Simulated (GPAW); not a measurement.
# Cost against accuracy in the optics of NbC (Niobocarbide)

Settings are changed, step by step, from a base run on NbC (Niobocarbide).

Main program and level: GPAW 26.7.0; DFT, PBE, plane-wave PAW (GPAW data sets), scalar-relativistic, RPA, optical limit.

Most raw output is cut from this account.

### 1. Starting point

Symmetry: Fm-3m, No. 225, cubic system. The conventional cell has a = 4.469 Å, b = 4.469 Å, c = 4.469 Å, α = 90.00°, β = 90.00°, γ = 90.00°. Nb has 6 C at 2.23 Å nearest. C has 6 Nb at 2.23 Å nearest. Farther neighbours are not listed.

Coordinates:

```cif
data_structure
_symmetry_space_group_name_H-M 'Fm-3m'
_symmetry_Int_Tables_number 225
_cell_length_a 4.4691
_cell_length_b 4.4691
_cell_length_c 4.4691
_cell_angle_alpha 90.000
_cell_angle_beta 90.000
_cell_angle_gamma 90.000
_cell_volume 89.26
loop_
_atom_site_label
_atom_site_type_symbol
_atom_site_symmetry_multiplicity
_atom_site_Wyckoff_symbol
_atom_site_fract_x
_atom_site_fract_y
_atom_site_fract_z
_atom_site_occupancy
Nb1 Nb 4 a 0.00000 0.00000 0.00000 1
C1 C 4 b 0.50000 0.00000 0.00000 1
```

### 2. Ground state

First the ground state: is it a metal or has it a gap?

This step: DFT, PBE, plane-wave PAW (GPAW data sets), scalar-relativistic, ground state (GPAW 26.7.0).

Input file gs.py:

```python
from ase import Atoms
from ase.dft.bandgap import bandgap
from gpaw import GPAW, PW, FermiDirac

atoms = Atoms(['Nb', 'C'],
              cell=[[0.000000000000, 2.234550000000, 2.234550000000],
                    [2.234550000000, 0.000000000000, 2.234550000000],
                    [2.234550000000, 2.234550000000, 0.000000000000]],
              scaled_positions=[[0.000000000000, 0.000000000000, 0.000000000000],
                                [0.500000000000, 0.500000000000, 0.500000000000]],
              pbc=[True, True, True])
atoms.calc = GPAW(mode=PW(450), xc='PBE', kpts={'size': (9, 9, 9), 'gamma': True},
                  occupations=FermiDirac(0.05), maxiter=150, txt='gs.txt')
print('energy (eV)', atoms.get_potential_energy())
print('Fermi level (eV)', atoms.calc.get_fermi_level())
print('valence electrons', atoms.calc.get_number_of_electrons())
print('gap (eV)', bandgap(atoms.calc, output=None)[0])
print('direct gap (eV)', bandgap(atoms.calc, direct=True, output=None)[0])
atoms.calc.write('gs.gpw')
```

The run is started by

```sh
$ OMP_NUM_THREADS=1 python gs.py
```

Wall time 5.7 s (1 thread of Arm Neoverse V2, shared host); peak memory 0.12 GiB.

Numbers from this step:

- energy: -20.67 eV
- Fermi energy: 13.28 eV
- electrons: 17

There are states at the Fermi level within the smearing, so the occupations stay smeared and the carriers get a Drude term.

### 3. Bands for the response

At the fixed density, many empty bands are solved on the mesh of the response, since the spectrum sums over them.

This step: DFT, PBE, plane-wave PAW (GPAW data sets), scalar-relativistic, bands at fixed density (GPAW 26.7.0).

Input file nscf.py:

```python
from ase.dft.bandgap import bandgap
from gpaw import GPAW, FermiDirac

calc = GPAW('gs.gpw').fixed_density(kpts={'size': (24, 24, 24), 'gamma': True}, nbands=29, convergence={'bands': 23},
                                    occupations=FermiDirac(0.05), txt='nscf.txt')
print('gap (eV)', bandgap(calc, output=None)[0])
print('direct gap (eV)', bandgap(calc, direct=True, output=None)[0])
print('top band over the Fermi level (eV)', min(calc.get_eigenvalues(kpt=k)[22] for k in range(len(calc.get_ibz_k_points()))) - calc.get_fermi_level())
calc.write('full.gpw', mode='all')
```

The run is started by

```sh
$ OMP_NUM_THREADS=1 python nscf.py
```

Elapsed: 61 s, on 1 thread; peak memory 0.28 GiB.

### 4. Dielectric function, RPA

Local fields let the induced charge screen the field inside the cell, which as a rule lowers ε, most along directions where the density is uneven.

This step: DFT, PBE, plane-wave PAW (GPAW data sets), scalar-relativistic, RPA, optical limit (GPAW 26.7.0).

Input file df.py:

```python
from gpaw.response.df import DielectricFunction

df = DielectricFunction('full.gpw', frequencies={'type': 'nonlinear', 'domega0': 0.03, 'omega2': 8},
                        ecut=50,
                        eta=0.1,
                        nbands=23,
                        rate=0.1,
                        txt='df.txt')
for direction in ['x']:
    df.get_dielectric_function(xc='RPA', direction=direction, filename=f'df_{direction}.csv')
```

The run is started by

```sh
$ OMP_NUM_THREADS=1 python df.py
```

It took 19 s on 1 thread; peak memory 0.24 GiB.

Read-outs, printed or worked out from the files:

```
main peak of the optical conductivity above 1 eV, first axis : 7.682 eV
```

The Im ε, E ∥ x has structure finer than the step of the table below, so its rows give means over 0.5 eV, whole bins alone (the curve runs from 0.305 to 19.9 eV). Peaks (eV: height): 3.55: 16.1, 4.42: 15.2, 7.67: 12.6.

Table of Im ε, E ∥ x by photon energy; means over each step:

```tsv
photon energy (eV)	Im ε, E ∥ x
1.0	19.5
1.5	10.1
2.0	9.57
2.5	8.75
3.0	9.77
3.5	14.8
4.0	13.9
4.5	14.1
5.0	11.8
5.5	10.3
6.0	10.9
6.5	9.33
7.0	7.38
7.5	9.40
8.0	7.18
8.5	4.72
9.0	4.15
9.5	4.03
10.0	4.55
10.5	4.40
11.0	3.48
11.5	4.17
12.0	3.11
12.5	2.28
13.0	2.21
13.5	2.14
14.0	1.94
14.5	1.63
15.0	1.30
15.5	1.12
16.0	0.914
16.5	0.936
17.0	1.03
17.5	1.31
18.0	1.67
18.5	1.38
19.0	1.17
19.5	1.04
```

### 5. Fewer bands

Transitions reach only as high as the empty bands summed, and the bands left out also lower the static response.

df.py, as its differences from that of step 4:

```diff
@@ -5,3 +5,3 @@
                         eta=0.1,
-                        nbands=23,
+                        nbands=13,
                         rate=0.1,
```

The run is started by

```sh
$ OMP_NUM_THREADS=1 python df.py
```

Run time: 13 s. Hardware: 1 thread; peak memory 0.24 GiB.

The runs together. Table of Im ε by photon energy; read off at these points:

```tsv
photon energy (eV)	base run	fewer bands
0.50	87.2	87.2
1.00	19.4	19.4
1.50	9.48	9.47
2.00	9.03	9.02
2.50	8.40	8.40
3.00	9.54	9.55
3.50	16.0	16.0
4.00	13.4	13.5
4.42	15.2	15.3
4.50	14.5	14.6
5.00	11.7	11.8
5.50	9.90	9.90
6.00	10.8	10.8
6.50	8.96	8.91
7.00	7.67	7.57
7.50	9.29	9.09
7.67	12.6	12.4
8.00	6.60	6.48
8.50	4.80	4.71
9.00	4.16	4.07
9.50	4.03	3.90
10.00	4.63	4.45
10.50	4.41	4.19
11.00	3.44	3.15
11.50	4.35	3.45
12.00	2.96	2.15
12.50	2.29	-
13.00	2.20	-
13.50	2.11	-
14.00	1.92	-
14.50	1.65	-
15.00	1.25	-
15.50	1.10	-
16.00	0.898	-
16.50	0.953	-
17.00	1.04	-
17.50	1.28	-
18.00	1.73	-
18.50	1.34	-
19.00	1.14	-
19.50	1.02	-
```

The conductivity's main peak above 1 eV stays at 7.68 eV, at about the same cost with the bands' step included (this step alone took 13 s, against 19 s).

The most distinct maxima of the Im ε (base run) lie at 3.55, 4.42 and 7.67 eV, the highest at 3.55 eV. 

### 6. Tetrahedron sum

Another way to do the sum over the zone.

df.py, as its differences from that of step 5:

```diff
@@ -5,3 +5,4 @@
                         eta=0.1,
-                        nbands=13,
+                        nbands=23,
+                        integrationmode='tetrahedron integration',
                         rate=0.1,
```

The run is started by

```sh
$ OMP_NUM_THREADS=1 python df.py
```

Run time: 24 s. Hardware: 1 thread; peak memory 0.26 GiB.

Numbers from this step:

* main peak of the optical conductivity above 1 eV, first axis: 7.679 eV

The tetrahedron sum gives smoother curves; where it departs from the point sum, at least one of the two isn't converged on this mesh.

The Im ε has structure finer than the step of the table below, so its rows give means over 0.5 eV, whole bins alone (the curve runs from 0.305 to 19.9 eV). Peaks (eV: height): base run 3.55: 16.1, 4.42: 15.2, 7.67: 12.6; tetrahedron sum 3.59: 16.3, 7.67: 12.2.

The runs together. Im ε against photon energy; means over each step:

```tsv
photon energy (eV)	base run	tetrahedron sum
1.0	19.5	23.9
1.5	10.1	11.4
2.0	9.57	9.95
2.5	8.75	9.11
3.0	9.77	9.76
3.5	14.8	14.9
4.0	13.9	13.6
4.5	14.1	14.1
5.0	11.8	11.9
5.5	10.3	10.5
6.0	10.9	10.9
6.5	9.33	9.46
7.0	7.38	7.28
7.5	9.40	9.20
8.0	7.18	7.07
8.5	4.72	4.60
9.0	4.15	4.17
9.5	4.03	4.06
10.0	4.55	4.46
10.5	4.40	4.51
11.0	3.48	3.55
11.5	4.17	4.18
12.0	3.11	3.06
12.5	2.28	2.29
13.0	2.21	2.18
13.5	2.14	2.17
14.0	1.94	1.97
14.5	1.63	1.62
15.0	1.30	1.32
15.5	1.12	1.10
16.0	0.914	0.925
16.5	0.936	0.931
17.0	1.03	1.04
17.5	1.31	1.31
18.0	1.67	1.65
18.5	1.38	1.38
19.0	1.17	1.14
19.5	1.04	1.04
```

The conductivity's main peak above 1 eV stays at 7.68 eV, at about the same cost with the bands' step included (this step alone took 24 s, against 19 s).

### 7. One more variant

In this try the input is made faulty on purpose, to show what that does.

df.py, as its differences from that of step 6:

```diff
@@ -5,4 +5,3 @@
                         eta=0.1,
-                        nbands=23,
-                        integrationmode='tetrahedron integration',
+                        nbands=10,
                         rate=0.1,
```

The run is started by

```sh
$ OMP_NUM_THREADS=1 python df.py
```

Wall time 11 s (1 thread); peak memory 0.24 GiB.

The run finished. A setting was moved off its sound value on purpose, so it serves as a test and not as the result.

The fault put into the input: too few bands in the response.

The base run's input doesn't have this fault.

The conductivity's main peak above 1 eV, at 7.68 eV before, now lies at 6.11 eV, at about the same cost with the bands' step included (this step alone took 11 s, against 19 s).

The Im ε has structure finer than the step of the table below, so its rows give means over 1 eV, whole bins alone (the curve runs from 0.305 to 19.9 eV). Peaks (eV: height): sound run 3.6: 16.1, 4.4: 15.2, 7.7: 12.6; this run 3.5: 12.4, 6.1: 8.69.

The runs together. Table of Im ε by photon energy; means over each step:

```tsv
photon energy (eV)	sound run	this run
1	26.2	19.6
2	9.33	5.01
3	10.5	7.16
4	14.5	9.34
5	11.8	7.57
6	10.5	8.06
7	7.65	3.82
8	7.71	0.642
9	4.19	0.180
10	4.47	0.0721
11	3.72	0.151
12	3.25	0.451
13	2.18	0.464
14	1.94	0.140
15	1.34	0.0252
16	0.947	0.0137
17	1.05	0.0102
18	1.55	0.00817
19	1.19	0.00676
```

### 8. Broadening, 0.3 eV

Only the lines' width or shape changes, not the transitions.

df.py, as its differences from that of step 7:

```diff
@@ -4,4 +4,4 @@
                         ecut=50,
-                        eta=0.1,
-                        nbands=10,
+                        eta=0.3,
+                        nbands=23,
                         rate=0.1,
```

The run is started by

```sh
$ OMP_NUM_THREADS=1 python df.py
```

Run time: 19 s. Hardware: 1 thread; peak memory 0.24 GiB.

This step gave:

```
main peak of the optical conductivity above 1 eV, first axis : 7.675 eV
```

The Im ε has structure finer than the step of the table below, so its rows give means over 1 eV, whole bins alone (the curve runs from 0.305 to 19.9 eV). Peaks (eV: height): base run 3.6: 16.1, 4.4: 15.2, 7.7: 12.6; broadening, 0.3 eV 3.7: 13.4.

The runs together. The Im ε by photon energy; means over each step:

```tsv
photon energy (eV)	base run	broadening, 0.3 eV
1	26.2	24.2
2	9.33	9.11
3	10.5	10.3
4	14.5	13.2
5	11.8	11.4
6	10.5	9.98
7	7.65	7.99
8	7.71	7.05
9	4.19	4.48
10	4.47	4.35
11	3.72	3.80
12	3.25	3.16
13	2.18	2.27
14	1.94	1.94
15	1.34	1.41
16	0.947	1.06
17	1.05	1.13
18	1.55	1.44
19	1.19	1.19
```

The conductivity's main peak above 1 eV stays at 7.68 eV, at about the same cost with the bands' step included (this step alone took 19 s, against 19 s).

### 9. Carrier damping, 0.01 eV

The Drude term's damping is changed.

df.py, as its differences from that of step 8:

```diff
@@ -4,5 +4,5 @@
                         ecut=50,
-                        eta=0.3,
+                        eta=0.1,
                         nbands=23,
-                        rate=0.1,
+                        rate=0.01,
                         txt='df.txt')
```

The run is started by

```sh
$ OMP_NUM_THREADS=1 python df.py
```

Wall time 19 s (1 thread); peak memory 0.24 GiB.

Numbers from this step:

```
main peak of the optical conductivity above 1 eV, first axis : 7.682 eV
```

The Im ε has structure finer than the step of the table below, so its rows give means over 1 eV, whole bins alone (the curve runs from 0.305 to 19.9 eV). Peaks (eV: height): base run 3.6: 16.1, 4.4: 15.2, 7.7: 12.6; carrier damping, 0.01 eV 3.6: 16.0, 4.4: 15.1, 7.7: 12.6.

The runs together. The Im ε by photon energy; means over each step:

```tsv
photon energy (eV)	base run	carrier damping, 0.01 eV
1	26.2	12.7
2	9.33	8.21
3	10.5	10.2
4	14.5	14.4
5	11.8	11.8
6	10.5	10.5
7	7.65	7.63
8	7.71	7.69
9	4.19	4.18
10	4.47	4.46
11	3.72	3.72
12	3.25	3.24
13	2.18	2.17
14	1.94	1.94
15	1.34	1.34
16	0.947	0.945
17	1.05	1.05
18	1.55	1.55
19	1.19	1.19
```

The conductivity's main peak above 1 eV stays at 7.68 eV, at about the same cost with the bands' step included (this step alone took 19 s, against 19 s).

### 10. The ladder

Missteps, static runs and runs along another axis are left out of this table.

Times include the step that made the bands; memory is that of the last step alone.

Times are for 1 thread of Arm Neoverse V2, shared host. The runs compared:

```tsv
no.	run	main peak of the optical conductivity above 1 eV, first axis (eV)	time	memory (GiB)
1	dielectric function, RPA	7.682	79 s	0.24
2	fewer bands	7.682	73 s	0.24
3	tetrahedron sum	7.679	85 s	0.26
4	broadening, 0.3 eV	7.675	80 s	0.24
5	carrier damping, 0.01 eV	7.682	79 s	0.24
```

### 11. Outcome

```
main peak of the optical conductivity above 1 eV, first axis : 7.68 eV
```

What this shows: The conductivity's main peak above 1 eV changes by under 1 % in “broadening, 0.3 eV”, “tetrahedron sum”, “fewer bands” and “carrier damping, 0.01 eV”. The carriers' damping of 0.1 eV is typed, not computed; it shapes the response at the lowest energies. The sum runs over mesh points, so small or evenly spaced maxima can still be ripples of the mesh. In this version of GPAW the matrix elements of the optical limit are incomplete, which can lower ε − 1 by up to a tenth where first-row anions or d states rule, and shift it by more in d metals. GPAW's carrier term has the form −ωp²/(ω + i·rate)², which damps like twice the rate and fails at low energy, so the curves leave the lowest energies out.

[Machine, clock and banner lines and Python warnings are left out of the logs.]

[Logs are printed without paths, hosts, clocks, repeated set-up lines and the standing remarks that a program may print on its own settings, such as how far it seeks lower states.]

[Hosts, paths, dates, database ids (printed as entryN), source tags and the programs' standing remarks are cut or masked in the printed files.]
